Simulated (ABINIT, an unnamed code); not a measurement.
# KMgH3 (Pm-3m): G0W0 with ABINIT, start to end, part 2 of 3

Aim: the G0W0 gap of KMgH3 (Pm-3m) on LDA, step by step.

ABINIT 10.8.3.22 (patched build); LDA and many-body steps on it, plane waves. Known limits of the many-body steps: not at the basis limit; coarse k mesh.

So far. Step 2 (Ground state): The gap is indirect, with the least direct gap 2.17 eV higher.

**3. Bands along the symmetry lines**

Level of this step: DFT, LDA, plane waves, norm-conserving pseudopotentials (ABINIT).

The cheap functional maps the bands first; the places of the edges decide which points the dearer methods must see.

File run.abi:

```
acell 3*1.0 Angstrom
rprim 
  4.025000000000 0.000000000000 0.000000000000
  0.000000000000 4.025000000000 0.000000000000
  0.000000000000 0.000000000000 4.025000000000
ntypat 3
znucl 19 12 1
natom 5
typat 1 2 3 3 3
xred 
  0.000000000000 0.000000000000 0.000000000000
  0.500000000000 0.500000000000 0.500000000000
  0.000000000000 0.500000000000 0.500000000000
  0.500000000000 0.000000000000 0.500000000000
  0.500000000000 0.500000000000 0.000000000000
pp_dirpath "pseudos"
pseudos "K.upf, Mg.upf, H.upf"
ecut 38
iscf -2
irdden 1
kptopt 0
nkpt 50
kpt 
  0.00000000 0.00000000 0.00000000
  0.00000000 0.06250000 0.00000000
  0.00000000 0.12500000 0.00000000
  0.00000000 0.18750000 0.00000000
  0.00000000 0.25000000 0.00000000
  0.00000000 0.31250000 0.00000000
  0.00000000 0.37500000 0.00000000
  0.00000000 0.43750000 0.00000000
  0.00000000 0.50000000 0.00000000
  0.06250000 0.50000000 0.00000000
  0.12500000 0.50000000 0.00000000
  0.18750000 0.50000000 0.00000000
  0.25000000 0.50000000 0.00000000
  0.31250000 0.50000000 0.00000000
  0.37500000 0.50000000 0.00000000
  0.43750000 0.50000000 0.00000000
  0.50000000 0.50000000 0.00000000
  0.43750000 0.43750000 0.00000000
  0.37500000 0.37500000 0.00000000
  0.31250000 0.31250000 0.00000000
  0.25000000 0.25000000 0.00000000
  0.18750000 0.18750000 0.00000000
  0.12500000 0.12500000 0.00000000
  0.06250000 0.06250000 0.00000000
  0.00000000 0.00000000 0.00000000
  0.06250000 0.06250000 0.06250000
  0.12500000 0.12500000 0.12500000
  0.18750000 0.18750000 0.18750000
  0.25000000 0.25000000 0.25000000
  0.31250000 0.31250000 0.31250000
  0.37500000 0.37500000 0.37500000
  0.43750000 0.43750000 0.43750000
  0.50000000 0.50000000 0.50000000
  0.43750000 0.50000000 0.43750000
  0.37500000 0.50000000 0.37500000
  0.31250000 0.50000000 0.31250000
  0.25000000 0.50000000 0.25000000
  0.18750000 0.50000000 0.18750000
  0.12500000 0.50000000 0.12500000
  0.06250000 0.50000000 0.06250000
  0.00000000 0.50000000 0.00000000
  0.50000000 0.50000000 0.50000000
  0.50000000 0.50000000 0.43750000
  0.50000000 0.50000000 0.37500000
  0.50000000 0.50000000 0.31250000
  0.50000000 0.50000000 0.25000000
  0.50000000 0.50000000 0.18750000
  0.50000000 0.50000000 0.12500000
  0.50000000 0.50000000 0.06250000
  0.50000000 0.50000000 0.00000000
istwfk *1
nband 18
nbdbuf 2
tolwfr 1e-08
nstep 40
prtwf 0
prtvol 0
indata_prefix "in"
outdata_prefix "out"
tmpdata_prefix "tmp"
```

Run with:

```
$ abinit run.abi > log
```

Numbers of over 12 decimals in the logs are rounded to 6 here.

The program printed:

```text
.Version 10.8.3.22 of ABINIT. v10.8.2 released Aug 2026.

 Symmetries : space group Pm -3 m (#221); Bravais cP (primitive cubic)
[... echo of the input left out ...]
== DATASET  1 ==================================================================
-   mpi_nproc: 1, omp_nthreads: -1 (-1 if OMP is not activated)

--- !DatasetInfo
iteration_state: {dtset: 1, }
dimensions: {natom: 5, nkpt: 50, mband: 18, nsppol: 1, nspinor: 1, nspden: 1, mpw: 4956, }
cutoff_energies: {ecut:  38.0, pawecutdg:  -1.0, }
electrons: {nelect:   2.20000000E+01, charge:   0.00000000E+00, occopt:   1.00000000E+00, tsmear:   1.00000000E-02, }

 Real(R)+Recip(G) space primitive vectors, cartesian coordinates (Bohr,Bohr^-1):
 R(1)=  7.6061477  0.0000000  0.0000000  G(1)=  0.1314726  0.0000000  0.0000000
 R(2)=  0.0000000  7.6061477  0.0000000  G(2)=  0.0000000  0.1314726  0.0000000
 R(3)=  0.0000000  0.0000000  7.6061477  G(3)=  0.0000000  0.0000000  0.1314726
 Unit cell volume ucvol=  4.4004213E+02 bohr^3
 Angles (23,13,12)=  9.00000000E+01  9.00000000E+01  9.00000000E+01 degrees

 getcut: wavevector=  0.0000  0.0000  0.0000  ngfft=  45  45  45
         ecut(hartree)=     38.000   => boxcut(ratio)=   2.08464

--- Pseudopotential description ------------------------------------------------
- K Generated using ONCVPSP code by D. R. Hamann
- 19.00000   9.00000  180309                  znucl, zion, pspdat
12 -1012 2 -1 2170                            pspcod,pspxc,lmax,lloc,mmax
     nproj     2     2     2
  pspatm : epsatm=    8.21740868
         --- l  ekb(1:nproj) -->
             0   10.940065    0.829722
             1    4.437415    0.568178
             2   -3.386874   -1.066382
 pspatm: atomic psp has been read  and splines computed

- Mg Generated using ONCVPSP code by D. R. Hamann
- 12.00000  10.00000  180309                  znucl, zion, pspdat
12 -1012 1 -1 1510                            pspcod,pspxc,lmax,lloc,mmax
     nproj     2     2     0
  pspatm : epsatm=    9.23542517
         --- l  ekb(1:nproj) -->
[...]
pspatm: atomic psp has been read  and splines computed

- H Generated using ONCVPSP code by D. R. Hamann
-  1.00000   1.00000  180309                  znucl, zion, pspdat
12 -1012 1 -1 1180                            pspcod,pspxc,lmax,lloc,mmax
     nproj     2     1     0
  pspatm : epsatm=    0.35439867
         --- l  ekb(1:nproj) -->
[...]
1   -0.275071
 pspatm: atomic psp has been read  and splines computed

--------------------------------------------------------------------------------

================================================================================
 prteigrs : about to open file out_EIG
 Non-SCF case, kpt    1 (  0.00000  0.00000  0.00000), residuals and eigenvalues=
  6.16E-09  2.43E-09  5.73E-09  9.93E-09  4.74E-09  1.32E-09  3.59E-09  4.78E-09
[...]
Non-SCF case, kpt   49 (  0.50000  0.50000  0.06250), residuals and eigenvalues=
[...]
Non-SCF case, kpt   50 (  0.50000  0.50000  0.00000), residuals and eigenvalues=
[...]
-3.9555E-01 -3.8683E-01 -4.2754E-02 -4.9424E-03 -4.9424E-03  1.8848E-01
  2.8969E-01  3.1081E-01  3.1081E-01  3.4808E-01  3.9705E-01  3.9705E-01

--- !ResultsGS
iteration_state: {dtset: 1, }
comment   : Summary of ground state results
lattice_vectors:
- [  7.6061477,   0.0000000,   0.0000000, ]
- [  0.0000000,   7.6061477,   0.0000000, ]
- [  0.0000000,   0.0000000,   7.6061477, ]
lattice_lengths: [   7.60615,    7.60615,    7.60615, ]
lattice_angles: [ 90.000,  90.000,  90.000, ] # degrees, (23, 13, 12)
lattice_volume:   4.4004213E+02
convergence: {deltae:  0.000E+00, res2:  0.000E+00, residm:  9.992E-09, diffor:  0.000E+00, }
etotal    :  -9.09794901E+01
entropy   :   0.00000000E+00
fermie    :   6.84931933E-02
cartesian_stress_tensor: null
pressure_GPa: null
xred      :
- [  0.0000E+00,   0.0000E+00,   0.0000E+00,  K]
- [  5.0000E-01,   5.0000E-01,   5.0000E-01, Mg]
- [  0.0000E+00,   5.0000E-01,   5.0000E-01,  H]
- [  5.0000E-01,   0.0000E+00,   5.0000E-01,  H]
- [  5.0000E-01,   5.0000E-01,   0.0000E+00,  H]
cartesian_forces: null
force_length_stats: {min: null, max: null, mean: null, }

 Integrated electronic density in atomic spheres:
 ------------------------------------------------
 Atom  Sphere_radius  Integrated_density
[...]
================================================================================

 ----iterations are completed or convergence reached----

 Mean square residual over all n,k,spin=   55.868E-10; max=  99.922E-10
 reduced coordinates (array xred) for    5 atoms
[...]
0.500000000000      0.000000000000      0.500000000000
       0.500000000000      0.500000000000      0.000000000000

 cartesian coordinates (angstrom) at end:
    1      0.000000     0.000000     0.000000
    2      2.012500     2.012500     2.012500
    3      0.000000     2.012500     2.012500
    4      2.012500     0.000000     2.012500
    5      2.012500     2.012500     0.000000
 length scales=  1.889726125908  1.889726125908  1.889726125908 bohr
              =  1.000000000000  1.000000000000  1.000000000000 angstroms
 prteigrs : about to open file out_EIG
 Eigenvalues (hartree) for nkpt=  50  k points:
 kpt#   1, nband= 18, wtk=  1.00000, kpt=  0.0000  0.0000  0.0000 (reduced coord)
[...]
kpt#   2, nband= 18, wtk=  1.00000, kpt=  0.0000  0.0625  0.0000 (reduced coord)
[...]
kpt#   3, nband= 18, wtk=  1.00000, kpt=  0.0000  0.1250  0.0000 (reduced coord)
[...]
kpt#  49, nband= 18, wtk=  1.00000, kpt=  0.5000  0.5000  0.0625 (reduced coord)
[...]
0.40033    0.40033
 kpt#  50, nband= 18, wtk=  1.00000, kpt=  0.5000  0.5000  0.0000 (reduced coord)
  -2.64076   -1.44361   -1.44361   -1.44356   -0.98808   -0.39555   -0.39555   -0.38683
  -0.04275   -0.00494   -0.00494    0.18848    0.28969    0.31081    0.31081    0.34808
   0.39705    0.39705

== END DATASET(S) ==============================================================
================================================================================

 -outvars: echo values of variables after computation  --------
            nband          18
             nkpt          50
          spgroup         221
 [... the other variables as echoed above ...]

 Calculation completed.
```

This step gave:

| Item | Value |
| --- | --- |
| gap | 2.048 eV |
| k of the valence top | 0, 0.5, 0 |
| k of the conduction bottom | 0.5, 0.5, 0.5 |
| least direct gap | 4.216 eV |

The gap is 2.048 eV, as in the run before at this level.

Electronic bands along the path, in eV, zero at the top of the highest filled band:

| point | band 8 | band 9 | band 10 | band 11 | band 12 | band 13 | band 14 | band 15 |
| --- | --- | --- | --- | --- | --- | --- | --- | --- |
| Γ | -12.43 | -5.63 | -0.49 | -0.49 | 5.49 | 5.49 | 5.49 | 7.83 |
| halfway | -12.42 | -5.05 | -1.43 | -0.27 | 5.28 | 5.28 | 5.95 | 6.54 |
| X | -12.41 | -3.94 | -2.88 | 0.00 | 5.05 | 5.05 | 5.54 | 7.31 |
| halfway | -12.40 | -3.62 | -2.48 | -0.92 | 4.49 | 5.54 | 5.57 | 7.13 |
| M | -12.39 | -3.03 | -2.00 | -2.00 | 3.27 | 6.02 | 6.59 | 6.59 |
| halfway | -12.41 | -4.55 | -1.39 | -0.97 | 4.70 | 5.46 | 5.61 | 7.44 |
| Γ | -12.43 | -5.63 | -0.49 | -0.49 | 5.49 | 5.49 | 5.49 | 7.83 |
| halfway | -12.51 | -4.11 | -1.36 | -1.36 | 3.43 | 5.97 | 5.97 | 7.16 |
| R | -12.58 | -2.17 | -2.17 | -2.17 | 2.05 | 5.36 | 5.36 | 5.36 |
| halfway | -12.49 | -3.30 | -2.28 | -1.34 | 3.93 | 4.82 | 5.31 | 6.78 |
| X | -12.41 | -3.94 | -2.88 | 0.00 | 5.05 | 5.05 | 5.54 | 7.31 |
| jump to R | -12.58 | -2.17 | -2.17 | -2.17 | 2.05 | 5.36 | 5.36 | 5.36 |
| halfway | -12.48 | -2.66 | -2.08 | -2.08 | 3.50 | 4.12 | 5.82 | 5.82 |
| M | -12.39 | -3.03 | -2.00 | -2.00 | 3.27 | 6.02 | 6.59 | 6.59 |

The electronic bands as a text plot (rows in eV, shown from -8.0 to 7.1 only):

```
    6.8 |  ++ ++ +++++++++++   +      ++            ++  +
    6.2 |   ++       ++++++   ++     +++++        ++  ++      +++
    5.6 |++++ +++++++     +++++++++++     ++++++++++++++++++++  +
    4.9 |    +++++++        ++++   ++      +++  +++++ ++++++   +
    4.3 |           +      +         +               +      +++
    3.7 |            +  +++           ++++        +++        +++
    3.0 |             ++                  +++    +          +   +
    2.4 |                                    +  +         ++
    1.8 |                                     ++
    1.1 |
    0.5 |
   -0.1 |  ********                                     **
   -0.7 |***       **       ************             ***
   -1.4 |   *        *    *****         ***       ***
   -2.0 |    **      ******                **********     *******
   -2.6 |      ******                      ***   *   ***** *****
   -3.3 |            ******               *       ****          *
   -3.9 |      ******      *            **            ****
   -4.5 |    **             **        **
   -5.2 |  **                 **     *
   -5.8 |**                     *****
   -6.4 |
   -7.1 |
   -7.7 |
         Γ      X      M          Γ            R        X|R     M
```

**4. Empty states on the mesh, 2×2×2 mesh, 46 bands**

The sums over transitions need many empty states on a uniform mesh; this step solves for them.

File run.abi:

```
acell 3*1.0 Angstrom
rprim 
  4.025000000000 0.000000000000 0.000000000000
  0.000000000000 4.025000000000 0.000000000000
  0.000000000000 0.000000000000 4.025000000000
ntypat 3
znucl 19 12 1
natom 5
typat 1 2 3 3 3
xred 
  0.000000000000 0.000000000000 0.000000000000
  0.500000000000 0.500000000000 0.500000000000
  0.000000000000 0.500000000000 0.500000000000
  0.500000000000 0.000000000000 0.500000000000
  0.500000000000 0.500000000000 0.000000000000
pp_dirpath "pseudos"
pseudos "K.upf, Mg.upf, H.upf"
ecut 38
ngkpt 2 2 2
nshiftk 1
shiftk 0 0 0
kptopt 1
chksymbreak 0
iscf -2
irdden 1
istwfk *1
nband 46
nbdbuf 4
tolwfr 1e-09
nstep 60
prtvol 0
indata_prefix "in"
outdata_prefix "out"
tmpdata_prefix "tmp"
```

Run with:

```
$ abinit run.abi > log
```

The program printed:

```text
.Version 10.8.3.22 of ABINIT. v10.8.2 released Aug 2026.

 Symmetries : space group Pm -3 m (#221); Bravais cP (primitive cubic)
[... echo of the input left out ...]
== DATASET  1 ==================================================================
-   mpi_nproc: 1, omp_nthreads: -1 (-1 if OMP is not activated)

--- !DatasetInfo
iteration_state: {dtset: 1, }
dimensions: {natom: 5, nkpt: 4, mband: 46, nsppol: 1, nspinor: 1, nspden: 1, mpw: 4950, }
cutoff_energies: {ecut:  38.0, pawecutdg:  -1.0, }
electrons: {nelect:   2.20000000E+01, charge:   0.00000000E+00, occopt:   1.00000000E+00, tsmear:   1.00000000E-02, }

 Real(R)+Recip(G) space primitive vectors, cartesian coordinates (Bohr,Bohr^-1):
 R(1)=  7.6061477  0.0000000  0.0000000  G(1)=  0.1314726  0.0000000  0.0000000
 R(2)=  0.0000000  7.6061477  0.0000000  G(2)=  0.0000000  0.1314726  0.0000000
 R(3)=  0.0000000  0.0000000  7.6061477  G(3)=  0.0000000  0.0000000  0.1314726
 Unit cell volume ucvol=  4.4004213E+02 bohr^3
 Angles (23,13,12)=  9.00000000E+01  9.00000000E+01  9.00000000E+01 degrees

 getcut: wavevector=  0.0000  0.0000  0.0000  ngfft=  45  45  45
         ecut(hartree)=     38.000   => boxcut(ratio)=   2.08464

--- Pseudopotential description ------------------------------------------------
- K Generated using ONCVPSP code by D. R. Hamann
- 19.00000   9.00000  180309                  znucl, zion, pspdat
12 -1012 2 -1 2170                            pspcod,pspxc,lmax,lloc,mmax
     nproj     2     2     2
  pspatm : epsatm=    8.21740868
         --- l  ekb(1:nproj) -->
             0   10.940065    0.829722
             1    4.437415    0.568178
             2   -3.386874   -1.066382
 pspatm: atomic psp has been read  and splines computed

- Mg Generated using ONCVPSP code by D. R. Hamann
- 12.00000  10.00000  180309                  znucl, zion, pspdat
12 -1012 1 -1 1510                            pspcod,pspxc,lmax,lloc,mmax
     nproj     2     2     0
  pspatm : epsatm=    9.23542517
         --- l  ekb(1:nproj) -->
[...]
pspatm: atomic psp has been read  and splines computed

- H Generated using ONCVPSP code by D. R. Hamann
-  1.00000   1.00000  180309                  znucl, zion, pspdat
12 -1012 1 -1 1180                            pspcod,pspxc,lmax,lloc,mmax
     nproj     2     1     0
  pspatm : epsatm=    0.35439867
         --- l  ekb(1:nproj) -->
[...]
1   -0.275071
 pspatm: atomic psp has been read  and splines computed

--------------------------------------------------------------------------------

================================================================================
 prteigrs : about to open file out_EIG
 Non-SCF case, kpt    1 (  0.00000  0.00000  0.00000), residuals and eigenvalues=
  2.63E-10  1.91E-10  9.96E-11  2.04E-10  2.96E-10  1.17E-10  1.34E-10  4.05E-10
  1.48E-10  8.50E-11  6.62E-10  9.82E-11  2.37E-10  4.60E-10  1.49E-10  4.19E-10
  2.10E-10  3.77E-10  6.13E-10  3.09E-10  1.48E-10  2.38E-10  4.58E-10  4.06E-10
[...]
4.00E-10  2.59E-10  5.25E-10  2.50E-10  4.88E-09  3.49E-05
 -2.6408E+00 -1.4436E+00 -1.4436E+00 -1.4436E+00 -9.8901E-01 -3.8838E-01
 -3.8838E-01 -3.8838E-01 -1.3851E-01  5.0327E-02  5.0327E-02  2.7012E-01
[...]
1.0978E+00  1.0978E+00  1.0978E+00  1.1167E+00  1.1167E+00  1.2270E+00
  1.2372E+00  1.2372E+00  1.2372E+00  1.3543E+00
 prteigrs : prtvol=0 or 1, do not print more k-points.

--- !ResultsGS
iteration_state: {dtset: 1, }
comment   : Summary of ground state results
lattice_vectors:
- [  7.6061477,   0.0000000,   0.0000000, ]
- [  0.0000000,   7.6061477,   0.0000000, ]
- [  0.0000000,   0.0000000,   7.6061477, ]
lattice_lengths: [   7.60615,    7.60615,    7.60615, ]
lattice_angles: [ 90.000,  90.000,  90.000, ] # degrees, (23, 13, 12)
lattice_volume:   4.4004213E+02
convergence: {deltae:  0.000E+00, res2:  0.000E+00, residm:  9.961E-10, diffor:  0.000E+00, }
etotal    :  -9.09794901E+01
entropy   :   0.00000000E+00
fermie    :   6.84931933E-02
cartesian_stress_tensor: null
pressure_GPa: null
xred      :
- [  0.0000E+00,   0.0000E+00,   0.0000E+00,  K]
- [  5.0000E-01,   5.0000E-01,   5.0000E-01, Mg]
- [  0.0000E+00,   5.0000E-01,   5.0000E-01,  H]
- [  5.0000E-01,   0.0000E+00,   5.0000E-01,  H]
- [  5.0000E-01,   5.0000E-01,   0.0000E+00,  H]
cartesian_forces: null
force_length_stats: {min: null, max: null, mean: null, }

 Integrated electronic density in atomic spheres:
 ------------------------------------------------
 Atom  Sphere_radius  Integrated_density
[...]
================================================================================

 ----iterations are completed or convergence reached----

 Mean square residual over all n,k,spin=   38.836E-11; max=  99.607E-11
 reduced coordinates (array xred) for    5 atoms
[...]
0.500000000000      0.000000000000      0.500000000000
       0.500000000000      0.500000000000      0.000000000000

 cartesian coordinates (angstrom) at end:
    1      0.000000     0.000000     0.000000
    2      2.012500     2.012500     2.012500
    3      0.000000     2.012500     2.012500
    4      2.012500     0.000000     2.012500
    5      2.012500     2.012500     0.000000
 length scales=  1.889726125908  1.889726125908  1.889726125908 bohr
              =  1.000000000000  1.000000000000  1.000000000000 angstroms
 prteigrs : about to open file out_EIG
 Eigenvalues (hartree) for nkpt=   4  k points:
 kpt#   1, nband= 46, wtk=  0.12500, kpt=  0.0000  0.0000  0.0000 (reduced coord)
[...]
0.66440    0.66440    0.66440    0.66476    0.66476    0.66476    0.76434    0.76434
   0.88985    1.02526    1.02526    1.02526    1.09784    1.09784    1.09784    1.11668
   1.11668    1.22703    1.23724    1.23724    1.23724    1.35426
 prteigrs : prtvol=0 or 1, do not print more k-points.

== END DATASET(S) ==============================================================
================================================================================

 -outvars: echo values of variables after computation  --------
            nband          46
             nkpt           4
          spgroup         221
 [... the other variables as echoed above ...]

 Calculation completed.
```

Numbers from this step:

```
gap                                                           : 2.048 eV
k of the valence top                                          : 0.5, 0, 0
k of the conduction bottom                                    : 0.5, 0.5, 0.5
least direct gap                                              : 4.216 eV
k points computed                                             : 4
lowest point of the top converged band, above the valence top : 26.44 eV
```

On this mesh the gap is 2.048 eV.

(Part 2 of 3 ends here.)

[Paths, hosts, dates, memory and timing lines, banners, echoed tables and standing remarks are left out of the program output.]

[Logs are printed without paths, hosts, clocks, repeated set-up lines and the standing remarks that a program may print on its own settings, such as how far it seeks lower states.]

[Runs of the session that timed out or met a known fault of the program may be left out.]

[Hosts, paths, dates, database ids (printed as entryN), source tags and the programs' standing remarks are cut or masked in the printed files.]

[G0W0 gaps are taken among the corrected bands and points alone; a level outside them can change the order at an edge.]

[Where the unnamed code stands beside ABINIT at settings called matched, ABINIT's density can come from a denser mesh and the files from another edition; pairs whose starting gaps differed by over 0.03 eV were left out, so agreement reads better than it is.]
